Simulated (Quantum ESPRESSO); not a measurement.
# Monolayer SrPb2N2: surface electronic structure, part 2 of 10

How far below the vacuum do the levels of monolayer SrPb2N2 lie, and where along the normal do they sit?

Quantum ESPRESSO 7.5; DFT, PBEsol, plane waves, ultrasoft GBRV pseudopotentials, scalar-relativistic (the session's first sound run).

So far. Step 2 (The crystal that the slab is cut from): At this level the gap is 0.32 eV on the k-mesh of the self-consistent run, which can miss the band edges.

**3. Relaxation**

System of this step: SrPb2N2. The cell holds 5 atoms: 2 Pb, 2 N and 1 Sr. Its edges and angles: a = 3.582 Å, b = 3.582 Å, c = 20.807 Å, α = 90.0°, β = 90.0°, γ = 120.0°. It derives from SrPb2N2. How the cell was made: sheets cut from a layered crystal; 1 sheet. Regions: L1, 1 atom (1 Pb); L2, 1 atom (1 N); L3, 1 atom (1 Sr); rest, 2 atoms (1 N and 1 Pb). Vacuum lies along c.

Levels and vacuum steps follow bond lengths, so the atoms are relaxed first. A dispersion term is on.

The input, relax.in:

```
&control
  calculation = 'vc-relax'
  prefix = 'pes'
  outdir = './tmp'
  pseudo_dir = './pp'
  tprnfor = .true.
  nstep = 45
  forc_conv_thr = 0.00117
/
&system
  ibrav = 0
  nat = 5
  ntyp = 3
  ecutwfc = 40.0
  ecutrho = 200.0
  occupations = 'smearing'
  nbnd = 32
  smearing = 'fd'
  degauss = 0.00147
  vdw_corr = 'dft-d3'
  dftd3_version = 4
/
&electrons
  conv_thr = 3e-08
  mixing_beta = 0.3
  electron_maxstep = 120
  mixing_mode = 'local-TF'
/
&ions
/
&cell
  cell_dofree = '2Dxy'
/
ATOMIC_SPECIES
Pb 207.2000 pb_pbesol_v1.uspp.F.UPF
N 14.0070 n_pbesol_v1.2.uspp.F.UPF
Sr 87.6200 sr_pbesol_v1.uspp.F.UPF
CELL_PARAMETERS angstrom
 3.582427952 0.000000000 0.000000000
 -1.791213976 3.102473613 0.000000000
 0.000000000 0.000000000 20.807360457
ATOMIC_POSITIONS crystal
Pb 0.333333333 0.666666667 0.639550628
N 0.666666667 0.333333333 0.578555449
Sr 0.000000000 0.000000000 0.500000000
N 0.333333333 0.666666667 0.421444551
Pb 0.666666667 0.333333333 0.360449372
K_POINTS automatic
6 6 1 0 0 0
```

The run is started by

```
$ OMP_NUM_THREADS=1 mpirun -n 4 pw.x -nk 4 -in relax.in > relax.out
```

Log:

```text
[banner, memory and clock lines left out]
Program PWSCF v.7.5 starts

          URL

     Message from routine setup:
     using ibrav=0 with symmetry is DISCOURAGED, use correct ibrav instead

     G-vector sticks info

     bravais-lattice index     =            0
     lattice parameter (alat)  =       6.7698  a.u.
     unit-cell volume          =    1560.6271 (a.u.)^3
     number of atoms/cell      =            5
     number of atomic types    =            3
     number of electrons       =        48.00
     number of Kohn-Sham states=           32
     kinetic-energy cutoff     =      40.0000  Ry
     charge density cutoff     =     200.0000  Ry
     scf convergence threshold =      3.0E-08
     mixing beta               =       0.3000
     number of iterations used =            8  local-TF  mixing
     energy convergence thresh.=      1.0E-04
     force convergence thresh. =      1.2E-03
     press convergence thresh. =      5.0E-01
     Exchange-correlation= SLA  PW   PSX  PSC
                           (   1   4  10   8   0   0   0)
     nstep                     =           45

     celldm(1)=   6.769808  celldm(2)=   0.000000  celldm(3)=   0.000000
     celldm(4)=   0.000000  celldm(5)=   0.000000  celldm(6)=   0.000000

     crystal axes: (cart. coord. in units of alat)
               a(1) = (   1.000000   0.000000   0.000000 )
               a(2) = (  -0.500000   0.866025   0.000000 )
               a(3) = (   0.000000   0.000000   5.808173 )

     reciprocal axes: (cart. coord. in units 2 pi/alat)
               b(1) = (  1.000000  0.577350 -0.000000 )
               b(2) = (  0.000000  1.154701  0.000000 )
               b(3) = (  0.000000 -0.000000  0.172171 )

     PseudoPot. # 1 for Pb read from file:
     ./pp/pb_pbesol_v1.uspp.F.UPF
     Pseudo is Ultrasoft + core correction, Zval = 14.0
     Generated by new atomic code, or converted to UPF format
     Using radial grid of  899 points,  6 beta functions with:
                l(1) =   0
                l(2) =   0
                l(3) =   1
                l(4) =   1
                l(5) =   2
                l(6) =   2
     Q(r) pseudized with  6 coefficients,  rinner =    1.000   1.000   1.000
                                                       1.000   1.000

     PseudoPot. # 2 for N  read from file:
     ./pp/n_pbesol_v1.2.uspp.F.UPF
     Pseudo is Ultrasoft + core correction, Zval =  5.0
     Generated by new atomic code, or converted to UPF format
     Using radial grid of  729 points,  4 beta functions with:
                l(1) =   0
                l(2) =   0
                l(3) =   1
                l(4) =   1
     Q(r) pseudized with  8 coefficients,  rinner =    0.900   0.900   0.900

     PseudoPot. # 3 for Sr read from file:
     ./pp/sr_pbesol_v1.uspp.F.UPF
     Pseudo is Ultrasoft + core correction, Zval = 10.0
     Generated by new atomic code, or converted to UPF format
     Using radial grid of  883 points,  6 beta functions with:
                l(1) =   0
                l(2) =   0
                l(3) =   1
                l(4) =   1
                l(5) =   2
                l(6) =   2
     Q(r) pseudized with  6 coefficients,  rinner =    1.400   1.400   1.400
                                                       1.400   1.400

     atomic species   valence    mass     pseudopotential
     Pb               14.00   207.20000     Pb( 1.00)
     N                 5.00    14.00700     N ( 1.00)
     Sr               10.00    87.62000     Sr( 1.00)

     12 Sym. Ops., with inversion, found

   Cartesian axes

     site n.     atom                  positions (alat units)
         1        Pb     tau(   1) = (  -0.0000000   0.5773503   3.7146205  )
         2        N      tau(   2) = (   0.5000000   0.2886751   3.3603500  )
         3        Sr     tau(   3) = (   0.0000000   0.0000000   2.9040864  )
         4        N      tau(   4) = (  -0.0000000   0.5773503   2.4478228  )
         5        Pb     tau(   5) = (   0.5000000   0.2886751   2.0935522  )

     DFT-D3 Dispersion Correction (3-body terms):
       Reference C6 values for interpolation:

         atom   Coordination number   C6
         N          0.000            50.54
         N          0.994            44.25
         N          2.014            39.35
         N          2.990            31.16
         Sr         0.000          6762.73
         Sr         0.980          4625.32
         Sr         1.914           983.49
         Pb         0.000          1477.63
         Pb         0.938          1266.00
         Pb         1.936          1088.91
         Pb         2.908          1048.37
         Pb         3.910           910.57

       Values used:

         atom   Coordination number  R0_AB[au]  C6      C8
         Pb         7.469            4.041    910.57 144158.12
         N          5.467            2.478     31.16    687.49
         Sr        17.170            4.230    983.49 221986.18
         N          5.467            2.478     31.16    687.49
         Pb         7.469            4.041    910.57 144158.12

         Molecular C6 ( Ry / a.u.^6 ) =     10427.63

     number of k points=     7  Fermi-Dirac smearing, width (Ry)=  0.0015
                       cart. coord. in units 2pi/alat
        k(    1) = (   0.0000000   0.0000000   0.0000000), wk =   0.0555556
        k(    2) = (   0.0000000   0.1924501   0.0000000), wk =   0.3333333
        k(    3) = (   0.0000000   0.3849002   0.0000000), wk =   0.3333333
        k(    4) = (   0.0000000  -0.5773503   0.0000000), wk =   0.1666667
        k(    5) = (   0.1666667   0.2886751   0.0000000), wk =   0.3333333
        k(    6) = (   0.1666667   0.4811252   0.0000000), wk =   0.6666667
        k(    7) = (   0.3333333   0.5773503   0.0000000), wk =   0.1111111

     Dense  grid:    74625 G-vectors     FFT dimensions: (  32,  32, 180)

     Smooth grid:    53385 G-vectors     FFT dimensions: (  27,  27, 160)

     Check: negative core charge=   -0.000006

     Initial potential from superposition of free atoms

     starting charge      47.9650, renormalised to      48.0000

     negative rho (up, down):  9.608E-02 0.000E+00
     Starting wfcs are   39 randomized atomic wfcs

     per-process dynamical memory:    74.5 Mb

     Self-consistent Calculation

     iteration #  1     ecut=    40.00 Ry     beta= 0.30
     Davidson diagonalization with overlap
     ethr =  1.00E-02,  avg # of iterations =  2.1

     negative rho (up, down):  9.331E-02 0.000E+00

     total energy              =    -438.27547277 Ry
     estimated scf accuracy    <       3.03663823 Ry

[...]
DFT-D3 Dispersion Correction (3-body terms):
       Reference C6 values for interpolation:

         atom   Coordination number   C6
         N          0.000            50.54
         N          0.994            44.25
         N          2.014            39.35
         N          2.990            31.16
         Sr         0.000          6762.73
         Sr         0.980          4625.32
         Sr         1.914           983.49
         Pb         0.000          1477.63
         Pb         0.938          1266.00
         Pb         1.936          1088.91
         Pb         2.908          1048.37
         Pb         3.910           910.57

       Values used:

         atom   Coordination number  R0_AB[au]  C6      C8
         Pb         8.172            4.041    910.57 144158.12
         N          5.609            2.478     31.16    687.49
         Sr        17.531            4.230    983.49 221986.18
         N          5.609            2.478     31.16    687.49
         Pb         8.172            4.041    910.57 144158.12

         Molecular C6 ( Ry / a.u.^6 ) =     10427.63

     number of k points=     7  Fermi-Dirac smearing, width (Ry)=  0.0015
                       cart. coord. in units 2pi/alat
        k(    1) = (   0.0000000   0.0000000   0.0000000), wk =   0.0555556
        k(    2) = (  -0.0000000   0.1967447   0.0000000), wk =   0.3333333
        k(    3) = (  -0.0000000   0.3934895   0.0000000), wk =   0.3333333
        k(    4) = (   0.0000000  -0.5902342   0.0000000), wk =   0.1666667
        k(    5) = (   0.1703859   0.2951171   0.0000000), wk =   0.3333333
        k(    6) = (   0.1703859   0.4918619   0.0000000), wk =   0.6666667
        k(    7) = (   0.3407719   0.5902342   0.0000000), wk =   0.1111111

     Dense  grid:    71295 G-vectors     FFT dimensions: (  30,  30, 180)

     Smooth grid:    51057 G-vectors     FFT dimensions: (  27,  27, 160)

     Check: negative core charge=   -0.000006

     Initial potential from superposition of free atoms

     starting charge      47.9650, renormalised to      48.0000

[...]
Starting wfcs are   39 randomized atomic wfcs

     per-process dynamical memory:    72.6 Mb

     Self-consistent Calculation

[...]
c_bands:  1 eigenvalues not converged
[...]
total energy              =    -438.16416657 Ry
[...]
iteration # 16     ecut=    40.00 Ry     beta= 0.30
     Davidson diagonalization with overlap
     ethr =  1.24E-08,  avg # of iterations =  2.9

[...]
total energy              =    -438.16416827 Ry
     estimated scf accuracy    <       0.00000090 Ry

     iteration # 17     ecut=    40.00 Ry     beta= 0.30
     Davidson diagonalization with overlap
     ethr =  1.88E-09,  avg # of iterations =  4.9

[...]
total energy              =    -438.16416855 Ry
     estimated scf accuracy    <       0.00000038 Ry

     iteration # 18     ecut=    40.00 Ry     beta= 0.30
     Davidson diagonalization with overlap
     ethr =  7.88E-10,  avg # of iterations =  1.9

     negative rho (up, down):  9.855E-02 0.000E+00

     total energy              =    -438.16416850 Ry
     estimated scf accuracy    <       0.00000020 Ry

     iteration # 19     ecut=    40.00 Ry     beta= 0.30
     Davidson diagonalization with overlap
     ethr =  4.20E-10,  avg # of iterations =  4.0

     negative rho (up, down):  9.854E-02 0.000E+00

     total energy              =    -438.16416858 Ry
     estimated scf accuracy    <       0.00000001 Ry

     iteration # 20     ecut=    40.00 Ry     beta= 0.30
     Davidson diagonalization with overlap
     ethr =  2.45E-11,  avg # of iterations =  6.9

     negative rho (up, down):  9.854E-02 0.000E+00

     total energy              =    -438.16416859 Ry
     estimated scf accuracy    <          2.5E-09 Ry

     iteration # 21     ecut=    40.00 Ry     beta= 0.30
     Davidson diagonalization with overlap
     ethr =  5.19E-12,  avg # of iterations =  5.3

     negative rho (up, down):  9.854E-02 0.000E+00

     total energy              =    -438.16416859 Ry
     estimated scf accuracy    <          3.3E-09 Ry

     iteration # 22     ecut=    40.00 Ry     beta= 0.30
     Davidson diagonalization with overlap
     ethr =  5.19E-12,  avg # of iterations =  2.0

     negative rho (up, down):  9.854E-02 0.000E+00

     total energy              =    -438.16416858 Ry
     estimated scf accuracy    <          4.6E-10 Ry

     iteration # 23     ecut=    40.00 Ry     beta= 0.30
     Davidson diagonalization with overlap
     ethr =  9.66E-13,  avg # of iterations =  4.6

     negative rho (up, down):  9.854E-02 0.000E+00

     End of self-consistent calculation

          k = 0.0000 0.0000 0.0000 (  6415 PWs)   bands (ev):

[...]
k =-0.0000 0.1967 0.0000 (  6413 PWs)   bands (ev):

[...]
k =-0.0000 0.3935 0.0000 (  6356 PWs)   bands (ev):

[...]
k = 0.0000-0.5902 0.0000 (  6354 PWs)   bands (ev):

[...]
k = 0.1704 0.2951 0.0000 (  6373 PWs)   bands (ev):

[...]
k = 0.1704 0.4919 0.0000 (  6385 PWs)   bands (ev):

   -31.1174 -14.5494 -14.3452 -14.0615 -14.0137 -13.9792 -13.9148 -13.8770
   -13.8361 -13.8106 -13.7791 -13.7106 -13.3425 -13.2866 -10.0307  -9.6495
    -5.1648  -5.0725  -1.1198  -0.6924  -0.2602   0.1213   1.0830   1.2810
     4.2690   4.5668   5.8593   6.6935   6.8445   7.2865   7.5330   8.3401

          k = 0.3408 0.5902 0.0000 (  6348 PWs)   bands (ev):

   -31.1001 -14.4333 -14.4333 -14.0435 -13.9406 -13.9055 -13.9055 -13.8819
   -13.8776 -13.8461 -13.8461 -13.6545 -13.6545 -13.2241  -9.5850  -9.5850
    -5.1236  -5.1236  -1.5225  -0.8846  -0.1333  -0.1333   1.0744   1.0744
     4.5106   4.7870   5.6479   5.6479   7.2412   7.2412   8.2480   8.2480

     the Fermi energy is     3.0190 ev

!    total energy              =    -438.16416858 Ry
     estimated scf accuracy    <          5.6E-11 Ry
     smearing contrib. (-TS)   =      -0.00000000 Ry
     internal energy E=F+TS    =    -438.16416858 Ry

     The total energy is F=E-TS. E is the sum of the following terms:
     one-electron contribution =   -1901.00252348 Ry
     hartree contribution      =     969.55203560 Ry
     xc contribution           =    -155.00766461 Ry
     ewald contribution        =     648.37699124 Ry
     DFT-D3 Dispersion         =      -0.08300734 Ry

     convergence has been achieved in  23 iterations

     negative rho (up, down):  9.854E-02 0.000E+00

     Forces acting on atoms (cartesian axes, Ry/au):

     atom    1 type  1   force =     0.00000000    0.00000000    0.00043200
     atom    2 type  2   force =     0.00000000   -0.00000000   -0.00082635
     atom    3 type  3   force =    -0.00000000    0.00000000    0.00000000
     atom    4 type  2   force =    -0.00000000    0.00000000    0.00082635
     atom    5 type  1   force =     0.00000000    0.00000000   -0.00043200

     Total force =     0.001319     Total SCF correction =     0.000063

     Computing stress (Cartesian axis) and pressure

     negative rho (up, down):  9.854E-02 0.000E+00
          total   stress  (Ry/bohr**3)                   (kbar)     P=        0.11
   0.00000248  -0.00000000   0.00000000            0.36       -0.00        0.00
  -0.00000000   0.00000248   0.00000000           -0.00        0.36        0.00
   0.00000000   0.00000000  -0.00000279            0.00        0.00       -0.41

     XML data file, charge density, pseudopotentials, collected wavefunctions

                                        0.00s GPU  (    1008 calls)

Note: The following floating-point exceptions are signalling: IEEE_UNDERFLOW_FLAG
Note: The following floating-point exceptions are signalling: IEEE_UNDERFLOW_FLAG
Note: The following floating-point exceptions are signalling: IEEE_UNDERFLOW_FLAG
Note: The following floating-point exceptions are signalling: IEEE_UNDERFLOW_FLAG
```

It took 2.9 min on 4 MPI ranks of Arm Neoverse V1, shared host.

Relaxation path:

```tsv
step	energy less that of the first step (eV)	largest force (eV/Å)	volume (Å³)
1	0.0000	0.2445	231.26
2	-0.0191	0.1752	229.76
3	-0.0364	0.1410	228.11
4	-0.0555	0.1391	225.65
5	-0.0688	0.0930	221.99
6	-0.0694	0.0527	221.34
7	-0.0696	0.0211	221.28
8	-0.0679	0.0212	221.28
```

```tsv
cell as run	before	after	change
a (Å)	3.582	3.504	-2.2 %
b (Å)	3.582	3.504	-2.2 %
```

The atoms that moved most (Å, along periodic axes as changes of fractional coordinates times the final cell, across vacuum about the mean position):

```tsv
atom	dx	dy	dz	length
N2	0.000	0.000	-0.029	0.029
N4	0.000	0.000	0.029	0.029
Pb1	0.000	0.000	-0.022	0.022
Pb5	0.000	0.000	0.022	0.022
```

The relaxed structure:

```xyz
5
Lattice="3.5042 0.0000 0.0000 -1.7521 3.0348 0.0000 0.0000 0.0000 20.8074" Properties=species:S:1:pos:R:3
Pb    0.0000    2.0232   13.2850
N     1.7521    1.0116   12.0094
Sr    0.0000    0.0000   10.4037
N     0.0000    2.0232    8.7979
Pb    1.7521    1.0116    7.5224
```

This step gave:

```
free energy       : -5961.5272 eV
Fermi energy      : 3.019 eV
pressure          : 0.011 GPa
gap on the k-mesh : 1.667 eV
```

The relaxation ends with a largest force of 0.021 eV/Å.

(Part 2 of 10 ends here.)

[Logs are printed without paths, hosts, clocks, repeated set-up lines and the standing remarks that a program may print on its own settings, such as how far it seeks lower states.]

[Hosts, paths, dates, database ids (printed as entryN), source tags and the programs' standing remarks are cut or masked in the printed files.]

[Maps of the electrostatic potential energy from the unnamed code leave out the sawtooth potential of an applied field or a dipole correction, so their vacuum need not be flat; work functions include it.]
